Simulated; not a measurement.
## TaC (Fm-3m): free strain along [111] against strain, fitted and tested on a withheld row

The database entry behind the starting cell differs from later determinations by our own check (0.1 to 0.3 % short, probably kX units), so it need not match the best structure at ambient conditions.

System: TaC (Fm-3m), 1 C and 1 Ta in the cell. From the study “TaC (Fm-3m) under biaxial strain in the (111) plane”.

Method: DFT PBEsol, scalar-relativistic, plane waves, PAW; PAW set soft_1. Settings shared by all rows: cutoff 420 eV, 16×16×16 k-mesh. Spin-orbit coupling is left out, which can matter for the heavy elements here. The runs are without spin polarisation, although the cell has an odd electron count. The PAW files were made for PBE; the program adapts parts of them to the functional of the run, but their partial waves stay those of PBE, an approximation that was not tested in this session. Only the zone centre was solved, so an instability at another wavevector cannot show here.

Stress is positive in compression; energies are extrapolated to zero smearing, and E0 is that at rest; the edges not held and the atoms are relaxed in each cell; all runs use 16×16×16 k points and Methfessel-Paxton smearing of 0.2 eV.

The table, with one value held back:

```csv
strain (%),free strain along [111] (%)
-4,3.082
-3,2.225
-2,1.433
-1,?
0,0.000
1,-0.695
2,-1.387
3,-2.086
4,-2.796
```

Q: Fit the rows given and predict the free strain along [111] at strain = -1 %.

**Law.** A free edge answers a strain in proportion at first, so a cubic holds the ratio and its change. In symbols, y = c0 + c1 x + c2 x² + c3 x³, both in %, with free strain along [111] in %.

**Fit.** Least squares on 8 rows gives c0 = -0.0090183, c1 = -0.69569, c2 = 0.0092592 and c3 = -0.0024533.

```csv
strain (%),computed,fit,computed − fit
-4,3.082,3.0789,0.0031
-3,2.225,2.2276,-0.0026
-2,1.433,1.4390,-0.0060
0,0.000,-0.0090,0.0090
1,-0.695,-0.6979,0.0029
2,-1.387,-1.3830,-0.0040
3,-2.086,-2.0790,-0.0070
4,-2.796,-2.8006,0.0046
```

At zero strain the ratio is −c1 = 0.696, the biaxial relaxation ratio of this plane.

**Prediction.** At strain = -1 % the law predicts 0.6984 %. The computed value is 0.701 %, 0.0026 above the prediction (0.4 % of it). The row lies between fitted rows, so this is an interpolation. The miss is smaller than the rms residual of the fit, 0.0054.

Measured cost of this study's runs, whether or not they are used above (PBEsol, TaC, 2 atoms, k-mesh 16×16×16, cutoff 420 eV), all on 4 threads of Arm Neoverse V1, shared host:

| run | runs | wall time |
| --- | --- | --- |
| cell relaxation | 10 | 3.4 to 15 s each |
| DFPT phonons | 9 | 9.6 to 28 s each |

[Logs are printed without paths, hosts, clocks, repeated set-up lines and the standing remarks that a program may print on its own settings, such as how far it seeks lower states.]

[Hosts, paths, dates, database ids (printed as entryN), source tags and the programs' standing remarks are cut or masked in the printed files.]
